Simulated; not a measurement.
# Cost against accuracy in the optics of SnS2 (model structure)

How far do the settings move the optical read-outs of SnS2 (model structure)? The structure is a model built here, which may or may not match a known phase.

Main program and level: unnamed code; DFT, PBE, plane-wave PAW, default files, scalar-relativistic, independent-particle optical response without local fields.

**1. The structure**

The cell holds 3 atoms: 1 Sn and 2 S. Cell: a = 3.668 Å, b = 3.668 Å, c = 29.711 Å, α = 90.0°, β = 90.0°, γ = 90.0°. All Ge replaced by Sn in a single layer of GeS2. Vacuum lies along c. The height across the vacuum is the one that the program set for its solve, not the one typed.

**2. Relaxation**

Spectra hang on bond lengths, so the cell is first brought to its minimum.

This step: DFT, PBE, plane-wave PAW, default files, scalar-relativistic, relaxation.

Contents of input.yaml:

```yaml
crystal:
  lattice:
    - [3.66805766, 0.0, 0.0]
    - [0.0, 3.66805766, 0.0]
    - [0.0, 0.0, 18.80997154]
  atoms:
    - { symbol: Sn, position: [0.0, 0.5, 0.5] }
    - { symbol: S, position: [0.0, 0.0, 0.57856416] }
    - { symbol: S, position: [0.5, 0.5, 0.42143584] }
  periodic: [true, true, false]
kpoints:
  mp_grid: { grid: [7, 7, 1] }
scf:
  occupations: { method: fermi_dirac, width: 0.05 }
hamiltonian:
  xc: pbe
  pseudopotentials: { kind: paw }
output:
  forces: true
  stress: true
relax:
  f_tol: 0.02
  max_steps: 50
  cell: {}
```

On the command line:

```console
$ dft run input.yaml --threads 4 --pin off --max-ram 8192MiB --backend cpu --events-out ev --progress --plain --runs-dir out
```

Numbers of over 12 decimals in the logs are rounded to 6 here.

The program printed:

```text
[...]
--- Relaxed structure (4 steps of the walk, 4 accepted, 1 SCFs on fresh bases) ---
  F+E_penalty+E_count = -7829.22766532 eV   max|allowed force component| = 4.204e-3 eV/Å   (the final SCF, on the basis selected at the relaxed cell)
  cell:  # Å, volume = 425.9729 Å³
    - [3.786441, 0.0, 0]
    - [0.0, 3.786441, 0.0]
    - [0, 0.0, 29.711158]
  atoms:
    - { symbol: Sn, position: [0, 0.5, 0.316547] }
    - { symbol: S, position: [0, 0.0, 0.368334] }
    - { symbol: S, position: [0.5, 0.5, 0.264761] }
[key lines of the parts left out:]
SCF converged after 7 iterations
Free energy (F): -7829.227665 eV
Fermi energy:    -5.376791 eV
P = ½ c Tr σ = -0.0150 N/m
```

Run time: 6.7 s. Hardware: 4 threads of Intel Xeon 6975P-C (Granite Rapids), shared host; peak memory 0.64 GiB; 23 s of CPU time.

With the open boundary the program solves in a cell lengthened to 29.7 Å along the normal; volumes below are of that cell.

Relaxation path:

| step | energy less that of the first step (eV) | largest force component (eV/Å) | volume (Å³) |
| --- | --- | --- | --- |
| 1 | 0.0000 | 1.2818 | 399.75 |
| 2 | -0.1512 | 0.2428 | 410.95 |
| 3 | -0.1689 | 0.0300 | 421.07 |
| 4 | -0.1702 | 0.0031 | 425.97 |
| 5* | -0.1714 | 0.0042 | 425.97 |

Relaxation steps marked * repeat the geometry before them on a plane-wave basis chosen anew for their cell, so energy and pressure can jump there.

The run keeps the 8 symmetry operations that it works with, so distortions that break them were not tested.

| cell as run | before | after | change |
| --- | --- | --- | --- |
| a (Å) | 3.668 | 3.786 | +3.2 % |
| b (Å) | 3.668 | 3.786 | +3.2 % |

The atoms that moved most (Å, along periodic axes as changes of fractional coordinates times the final cell, across vacuum about the mean position):

| atom | dx | dy | dz | length |
| --- | --- | --- | --- | --- |
| S2 | 0.000 | 0.000 | 0.061 | 0.061 |
| S3 | 0.000 | 0.000 | -0.061 | 0.061 |

The relaxed structure:

```xyz
3
Lattice="3.7864 0.0000 0.0000 0.0000 3.7864 0.0000 0.0000 0.0000 29.7112" Properties=species:S:1:pos:R:3
Sn    0.0000    1.8932    9.4050
S     0.0000    0.0000   10.9436
S     1.8932    1.8932    7.8663
```

The relaxation ends with a largest force component of 0.0042 eV/Å.

**3. Spectrum**

The spectrum is a sum over vertical transitions between filled and empty bands at the fixed density, so many empty bands are needed.

This step: DFT, PBE, plane-wave PAW, default files, scalar-relativistic, independent-particle optical response without local fields.

Contents of input.yaml:

```yaml
crystal:
  lattice:
    - [3.7864411339, 0.0, 0.0]
    - [0.0, 3.7864411339, 0.0]
    - [0.0, 0.0, 18.08]
  atoms:
    - { symbol: Sn, position: [0.0, 0.5, 0.5] }
    - { symbol: S, position: [0.0, 0.0, 0.5851019182] }
    - { symbol: S, position: [0.5, 0.5, 0.4148980818] }
kpoints:
  mp_grid: { grid: [7, 7, 1] }
scf:
  occupations: { method: fixed }
hamiltonian:
  xc: pbe
  pseudopotentials: { kind: paw }
output:
  optics:
    e_range: [0, 12]
    de: 0.05
    sigma: 0.1
    nscf_kmesh: { grid: [12, 12, 1] }
    bands: { spectra_wanted_up_to: 12 }
```

The program printed:

```text
[...]
Crystal: 3 atoms, lattice volume = 259.215 Å³
Basis set: ecut = 420 eV, 5021 PW (Γ)
Bands: 17, of which v1, the nominal top of the filled ones, is band 13 counted from 1 (12 counted from 0)
[...]
k-points: 10 of 49
[...]
SCF 1 converged in 9 iterations: F = -7829.227720 eV  dr2 = 7.07e-13
[...]
SCF converged after 9 iterations
Free energy (F): -7829.227720 eV
[...]
Fermi energy:    -2.719062 eV
[...]
(head of the table of spectra)
# eps_inf(xx yy zz) = 2.747618 2.747618 2.632197
# eps_inf_bands = all
# eps_inf_summed_bands(xx yy zz) = 2.720670 2.720670 2.605920
# eps_inf_completed(xx yy zz) = 2.747618 2.747618 2.632197
# k_sum = mesh_cells
# eps2_relative_error = 0.0006
# eps_inf_relative_error = 0.0039
# f_sum_n_eff(xx yy zz) = 15.151318 15.151318 15.280816 of n_electrons = 26.000000
# f_sum_n_eff_momentum_only(xx yy zz) = 16.648289 16.648289 16.827669
# n_bands = 47
# n_bands_set_by = photon_energy
# valid_up_to_ev = 16.625755
# evaluated_top_ev = 40.000000
# all_electron_strengths = true
# band_completion = completed
# lanczos_steps = 9
# wanted_up_to_ev = 12.000000
# change_inside_cells = 0.0008 (estimated)
```

Wall time 13 s (4 threads); peak memory 0.99 GiB.

Read-outs, printed or worked out from the files:

```
static polarisability along x                         : 2.514 Å
onset (0.5 % absorbance, or the direct gap if higher) : 1.700 eV
strongest absorbance peak                             : 4.900 eV
peak absorbance                                       : 17.83 %
least direct gap on the mesh                          : 1.695 eV
bands summed                                          : 47
spectra valid up to                                   : 16.63 eV
program's estimate of the k-sum error in Im epsilon   : 0.06 %
electrons in the f-sum                                : 15.15
```

The absorbance of the free sheet, E ∥ x or y has structure finer than the step of the table below, so its rows give means over 0.25 eV, whole bins alone (the curve runs from 0 to 12 eV). Peaks (eV: height): 4.050: 16.1, 4.900: 17.8, 5.600: 12.5, 6.600: 14.0, 7.950: 14.5, 9.150: 11.8, 10.900: 10.5.

Table of absorbance of the free sheet, E ∥ x or y by photon energy; means over each step:

| photon energy (eV) | absorbance of the free sheet, E ∥ x or y (%) |
| --- | --- |
| 1.25 | 0 |
| 1.50 | 0.0277 |
| 1.75 | 0.741 |
| 2.00 | 1.52 |
| 2.25 | 0.726 |
| 2.50 | 0.374 |
| 2.75 | 0.334 |
| 3.00 | 0.644 |
| 3.25 | 1.05 |
| 3.50 | 1.07 |
| 3.75 | 5.28 |
| 4.00 | 14.4 |
| 4.25 | 10.4 |
| 4.50 | 6.18 |
| 4.75 | 11.9 |
| 5.00 | 14.4 |
| 5.25 | 9.73 |
| 5.50 | 12.1 |
| 5.75 | 9.29 |
| 6.00 | 5.04 |
| 6.25 | 6.87 |
| 6.50 | 12.4 |
| 6.75 | 10.9 |
| 7.00 | 10.0 |
| 7.25 | 10.1 |
| 7.50 | 11.4 |
| 7.75 | 11.7 |
| 8.00 | 13.7 |
| 8.25 | 11.8 |
| 8.50 | 8.42 |
| 8.75 | 7.64 |
| 9.00 | 9.27 |
| 9.25 | 10.9 |
| 9.50 | 7.38 |
| 9.75 | 6.47 |
| 10.00 | 5.91 |
| 10.25 | 5.67 |
| 10.50 | 6.51 |
| 10.75 | 9.09 |
| 11.00 | 9.62 |
| 11.25 | 7.72 |
| 11.50 | 5.94 |
| 11.75 | 4.76 |

**4. Settings drawn wide**

The geometry of step 3 again, with the cutoff changed.

A run with unusual but legal settings.

input.yaml: that of step 3 with these lines changed.

```diff
@@ -23 +23,3 @@
     bands: { spectra_wanted_up_to: 12 }
+basis:
+  ecutwfc: "800 eV"
```

A higher cutoff as a rule lowers the total energy; the question is whether the property still moves.

The program printed:

```text
[...]
Crystal: 3 atoms, lattice volume = 259.215 Å³
Basis set: ecut = 800 eV, 13371 PW (Γ)
Bands: 17, of which v1, the nominal top of the filled ones, is band 13 counted from 1 (12 counted from 0)
[...]
k-points: 10 of 49
[...]
SCF 1 converged in 9 iterations: F = -7829.230589 eV  dr2 = 1.40e-12
[...]
SCF converged after 9 iterations
Free energy (F): -7829.230589 eV
[...]
Fermi energy:    -2.719215 eV
[...]
(head of the table of spectra)
# eps_inf(xx yy zz) = 2.747726 2.747726 2.632268
# eps_inf_bands = all
# eps_inf_summed_bands(xx yy zz) = 2.720771 2.720771 2.605987
# eps_inf_completed(xx yy zz) = 2.747726 2.747726 2.632268
# k_sum = mesh_cells
# eps2_relative_error = 0.0023
# eps_inf_relative_error = 0.0039
# f_sum_n_eff(xx yy zz) = 15.154861 15.154861 15.284142 of n_electrons = 26.000000
# f_sum_n_eff_momentum_only(xx yy zz) = 16.652886 16.652886 16.832172
# n_bands = 47
# n_bands_set_by = photon_energy
# valid_up_to_ev = 16.650558
# evaluated_top_ev = 40.000000
# all_electron_strengths = true
# band_completion = completed
# lanczos_steps = 12
# wanted_up_to_ev = 12.000000
# change_inside_cells = 0.0007 (estimated)
```

Elapsed: 28 s, on 4 threads; peak memory 1.6 GiB.

Numbers from this step:

```
static polarisability along x                       : 2.515 Å
peak absorbance                                     : 17.84 %
spectra valid up to                                 : 16.65 eV
program's estimate of the k-sum error in Im epsilon : 0.23 %
```

The absorbance of the free sheet has structure finer than the step of the table below, so its rows give means over 0.5 eV, whole bins alone (the curve runs from 0 to 12 eV). Peaks (eV: height): base run 4.05: 16.1, 4.90: 17.8, 5.60: 12.5, 6.60: 14.0, 7.95: 14.5, 9.15: 11.8, 10.90: 10.5; settings drawn wide 4.05: 16.1, 4.90: 17.8, 5.60: 12.5, 6.60: 14.0, 7.95: 14.3, 9.20: 11.7, 10.90: 10.5.

The runs together. The absorbance of the free sheet by photon energy; means over each step:

| photon energy (eV) | base run (%) | settings drawn wide (%) |
| --- | --- | --- |
| 1.0 | 0 | 0 |
| 1.5 | 0.122 | 0.122 |
| 2.0 | 1.24 | 1.24 |
| 2.5 | 0.406 | 0.407 |
| 3.0 | 0.686 | 0.687 |
| 3.5 | 1.37 | 1.37 |
| 4.0 | 12.4 | 12.4 |
| 4.5 | 7.34 | 7.34 |
| 5.0 | 13.4 | 13.4 |
| 5.5 | 11.3 | 11.3 |
| 6.0 | 5.83 | 5.84 |
| 6.5 | 11.2 | 11.2 |
| 7.0 | 10.0 | 10.1 |
| 7.5 | 11.2 | 11.1 |
| 8.0 | 12.8 | 12.8 |
| 8.5 | 8.89 | 8.86 |
| 9.0 | 9.43 | 9.45 |
| 9.5 | 7.84 | 7.84 |
| 10.0 | 5.98 | 5.97 |
| 10.5 | 6.76 | 6.78 |
| 11.0 | 9.30 | 9.28 |
| 11.5 | 6.03 | 6.03 |

The static polarisability stays at 2.51 Å, the least direct gap stays at 1.70 eV, the onset stays at 1.70 eV and the strongest peak stays at 4.90 eV, at 2.1 times the base run's time.

**5. A changed input**

In this try the input is made faulty on purpose, to show what that does.

input.yaml, the sections that differ from step 4:

```yaml
scf:
  occupations: { method: fixed }
  max_iter: 60
output:
  optics:
    e_range: [0, 12]
    de: 0.05
    sigma: 0.05
    nscf_kmesh: { grid: [4, 4, 1] }
    bands: { spectra_wanted_up_to: 12 }
    kdotp_interpolation: "off"
# crystal, kpoints, hamiltonian: as in step 4
# basis: removed
```

The program printed:

```text
[...]
Crystal: 3 atoms, lattice volume = 259.215 Å³
Basis set: ecut = 420 eV, 5021 PW (Γ)
Bands: 17, of which v1, the nominal top of the filled ones, is band 13 counted from 1 (12 counted from 0)
Symmetry: 8 space group operations
[...]
k-points: 10 of 49
[...]
SCF iter   1: F=—  HF=-7829.226489 eV  |F-HF|=—  |Δ(HF+E_count)|=         —  Δρ=7.34e-4  dr2=2.68e-3  ethr=1.77e-3  ⟨swp⟩=5.6  Hψ=888  notcnv=0  defer=12
[...]
SCF iter   9: F=-7829.227720 eV  HF=-7829.227720 eV  |F-HF|=7.28e-12  |Δ(HF+E_count)|=  2.91e-11  Δρ=1.81e-8  dr2=7.07e-13  ethr=1.00e-12  ⟨swp⟩=7.4  Hψ=837  notcnv=0
SCF 1 converged in 9 iterations: F = -7829.227720 eV  dr2 = 7.07e-13
[...]
NSCF: frozen V_eff on 6 k-points
[...]
WARN: output.optics: on 1 of the rows wanted, those up to 12.000 eV, the energy-loss function is not bounded in the bands left out, and is left empty along some axis. In full: what the bands over the 46 summed would add to eps1, eps2 and the energy-loss function is held between a lower and an upper bound (13 Lanczos steps). eps1, eps2 and their loss function (loss_summed_bands) are given on every row as the summed ba [...]
SCF converged after 9 iterations
Free energy (F): -7829.227720 eV
[...]
Internal energy: -7829.227720 eV  (E = F + TS)
E sigma→0 (E₀):  -7829.227720 eV
Fermi energy:    -2.719062 eV
[...]
--- Band table (eV; the first three rows and the last of 10) ---
  k-point 0: bands = [... 9 lower, -5.0764, -4.2330, -2.9747, -2.9747, -1.2792, -0.2458, 2.8038, 3.1142]
  k-point 1: bands = [... 9 lower, -5.0087, -4.2913, -3.3467, -2.9287, -0.9835, 0.5097, 2.3773, 3.1848]
  k-point 2: bands = [... 9 lower, -4.8497, -4.6741, -3.7820, -2.8177, -0.8474, 1.6077, 2.1124, 2.9459]
  k-point 9: bands = [... 9 lower, -5.3732, -5.2207, -4.5310, -3.8707, -0.2863, 0.9067, 0.9100, 4.0987]
```

Elapsed: 3.4 s, on 4 threads; peak memory 0.6 GiB.

The run finished. A setting was moved off its sound value on purpose, so it serves as a test and not as the result.

The fault put into the input: a coarse mesh summed at its points with narrow lines (output.optics.kdotp_interpolation = "off", output.optics.nscf_kmesh.grid = [4, 4, 1] and output.optics.sigma = 0.05).

The base run's input doesn't have this fault.

The static polarisability goes from 2.51 to 3.08 Å and the least direct gap stays at 1.70 eV, in 26 % of the base run's time. The lines are 0.05 eV wide here and 0.1 eV there, which moves peaks by itself.

The runs together. Table of absorbance of the free sheet by photon energy; read off at these points:

| photon energy (eV) | sound run (%) | this run (%) |
| --- | --- | --- |
| 1.250 | 0 | 0 |
| 1.500 | 0.00238 | 0 |
| 1.750 | 0.773 | 2.46 |
| 2.000 | 1.75 | 6.92 |
| 2.250 | 0.674 | 0 |
| 2.500 | 0.363 | 0 |
| 2.750 | 0.327 | 0.805 |
| 3.000 | 0.589 | 2.0e-4 |
| 3.250 | 1.08 | 0.121 |
| 3.500 | 1.07 | 2.45 |
| 3.750 | 4.53 | 27.7 |
| 3.800 | 7.56 | 35.2 |
| 4.000 | 15.2 | 32.3 |
| 4.050 | 16.1 | 43.2 |
| 4.250 | 9.93 | 0.0473 |
| 4.500 | 5.92 | 0 |
| 4.750 | 12.1 | 22.7 |
| 4.900 | 17.8 | 15.5 |
| 5.000 | 14.5 | 1.33 |
| 5.250 | 9.07 | 6.29 |
| 5.500 | 12.3 | 3.37 |
| 5.750 | 9.36 | 17.6 |
| 6.000 | 4.66 | 0.602 |
| 6.250 | 6.54 | 11.2 |
| 6.500 | 12.9 | 14.9 |
| 6.600 | 14.0 | 15.3 |
| 6.750 | 10.5 | 2.13 |
| 7.000 | 9.95 | - |
| 7.250 | 9.55 | - |
| 7.500 | 11.1 | - |
| 7.650 | 12.7 | - |
| 7.750 | 10.9 | - |
| 7.950 | 14.5 | - |
| 8.000 | 14.4 | - |
| 8.250 | 12.1 | - |
| 8.500 | 8.14 | - |
| 8.750 | 7.70 | - |
| 9.000 | 9.14 | - |
| 9.250 | 11.4 | - |
| 9.500 | 7.18 | - |
| 9.750 | 6.43 | - |
| 10.000 | 5.84 | - |
| 10.250 | 5.72 | - |
| 10.500 | 6.53 | - |
| 10.750 | 9.19 | - |
| 11.000 | 9.84 | - |
| 11.250 | 7.78 | - |
| 11.500 | 5.90 | - |
| 11.750 | 4.82 | - |
| 12.000 | 3.77 | - |

**6. Spin-orbit coupling**

Does spin-orbit coupling matter here? It needs spinor wave functions, so it costs several times more.

This step: DFT, PBE, plane-wave PAW, default files, with spin-orbit coupling, independent-particle optical response without local fields.

input.yaml, the sections that differ from step 5:

```yaml
scf:
  occupations: { method: fixed }
hamiltonian:
  xc: pbe
  pseudopotentials: { kind: paw_fr }
magnetization:
  noncollinear: true
  spin_orbit: true
output:
  optics:
    e_range: [0, 12]
    de: 0.05
    sigma: 0.1
    nscf_kmesh: { grid: [12, 12, 1] }
    bands: { spectra_wanted_up_to: 12 }
# crystal, kpoints: as in step 5
```

The program printed:

```text
[...]
Crystal: 3 atoms, lattice volume = 259.215 Å³
Basis set: ecut = 420 eV, 5021 PW (Γ)
Bands: 34, of which v1, the nominal top of the filled ones, is band 26 counted from 1 (25 counted from 0)
[...]
k-points: 10 of 49
[...]
SCF 1 converged in 10 iterations: F = -7831.379888 eV  dr2 = 1.85e-12
[...]
SCF converged after 10 iterations
Magnetization: |M| = 0.0000 μB,  M = (+0.0000, +0.0000, +0.0000) μB
[...]
Free energy (F): -7831.379888 eV
[...]
Fermi energy:    -2.717819 eV
[...]
(head of the table of spectra)
# eps_inf(xx yy zz) = 2.748802 2.748802 2.632559
# eps_inf_bands = all
# eps_inf_summed_bands(xx yy zz) = 2.721130 2.721130 2.605740
# eps_inf_completed(xx yy zz) = 2.748802 2.748802 2.632559
# k_sum = mesh_cells
# eps2_relative_error = 0.0017
# eps_inf_relative_error = 0.0039
# f_sum_n_eff(xx yy zz) = 15.079370 15.079370 15.213706 of n_electrons = 26.000000
# f_sum_n_eff_momentum_only(xx yy zz) = 16.568376 16.568376 16.758710
# n_bands = 92
# n_bands_set_by = photon_energy
# valid_up_to_ev = 16.425941
# evaluated_top_ev = 40.350000
# all_electron_strengths = true
# band_completion = completed
# lanczos_steps = 9
# wanted_up_to_ev = 12.000000
# change_inside_cells = 0.0010 (estimated)
```

Run time: 66 s. Hardware: 4 threads; peak memory 2.3 GiB; 4.3 min of CPU time.

Read-outs, printed or worked out from the files:

```
static polarisability along x                         : 2.516 Å
onset (0.5 % absorbance, or the direct gap if higher) : 1.703 eV
strongest absorbance peak                             : 4.881 eV
peak absorbance                                       : 16.78 %
least direct gap on the mesh                          : 1.679 eV
bands summed                                          : 92
spectra valid up to                                   : 16.43 eV
program's estimate of the k-sum error in Im epsilon   : 0.17 %
electrons in the f-sum                                : 15.08
```

The absorbance of the free sheet has structure finer than the step of the table below, so its rows give means over 0.25 eV, whole bins alone (the curve runs from 0 to 12 eV). Peaks (eV: height): base run 4.050: 16.1, 4.900: 17.8, 5.600: 12.5, 6.600: 14.0, 7.950: 14.5, 9.150: 11.8, 10.900: 10.5; spin-orbit coupling 4.100: 15.8, 4.900: 16.7, 5.600: 12.1, 6.550: 13.5, 8.000: 14.4, 9.200: 11.9, 10.900: 10.2.

The runs together. Table of absorbance of the free sheet by photon energy; means over each step:

| photon energy (eV) | base run (%) | spin-orbit coupling (%) |
| --- | --- | --- |
| 1.25 | 0 | 0 |
| 1.50 | 0.0277 | 0.0280 |
| 1.75 | 0.741 | 0.733 |
| 2.00 | 1.52 | 1.53 |
| 2.25 | 0.726 | 0.739 |
| 2.50 | 0.374 | 0.380 |
| 2.75 | 0.334 | 0.342 |
| 3.00 | 0.644 | 0.658 |
| 3.25 | 1.05 | 1.08 |
| 3.50 | 1.07 | 1.11 |
| 3.75 | 5.28 | 5.44 |
| 4.00 | 14.4 | 13.9 |
| 4.25 | 10.4 | 10.6 |
| 4.50 | 6.18 | 6.46 |
| 4.75 | 11.9 | 12.5 |
| 5.00 | 14.4 | 13.6 |
| 5.25 | 9.73 | 10.0 |
| 5.50 | 12.1 | 11.9 |
| 5.75 | 9.29 | 9.38 |
| 6.00 | 5.04 | 5.51 |
| 6.25 | 6.87 | 7.53 |
| 6.50 | 12.4 | 11.9 |
| 6.75 | 10.9 | 10.6 |
| 7.00 | 10.0 | 9.78 |
| 7.25 | 10.1 | 9.80 |
| 7.50 | 11.4 | 11.2 |
| 7.75 | 11.7 | 11.6 |
| 8.00 | 13.7 | 13.8 |
| 8.25 | 11.8 | 12.0 |
| 8.50 | 8.42 | 8.46 |
| 8.75 | 7.64 | 7.61 |
| 9.00 | 9.27 | 9.28 |
| 9.25 | 10.9 | 10.9 |
| 9.50 | 7.38 | 7.43 |
| 9.75 | 6.47 | 6.54 |
| 10.00 | 5.91 | 5.91 |
| 10.25 | 5.67 | 5.68 |
| 10.50 | 6.51 | 6.56 |
| 10.75 | 9.09 | 9.07 |
| 11.00 | 9.62 | 9.50 |
| 11.25 | 7.72 | 7.67 |
| 11.50 | 5.94 | 5.96 |
| 11.75 | 4.76 | 4.78 |

The static polarisability hardly moves (2.514 to 2.516 Å), the least direct gap goes from 1.70 to 1.68 eV, the onset stays at 1.70 eV and the strongest peak goes from 4.90 to 4.88 eV, at 5.0 times the base run's time.

(Continued in part 2 of 2.)

[Logs are printed without paths, hosts, clocks, repeated set-up lines and the standing remarks that a program may print on its own settings, such as how far it seeks lower states.]

[Hosts, paths, dates, database ids (printed as entryN), source tags and the programs' standing remarks are cut or masked in the printed files.]
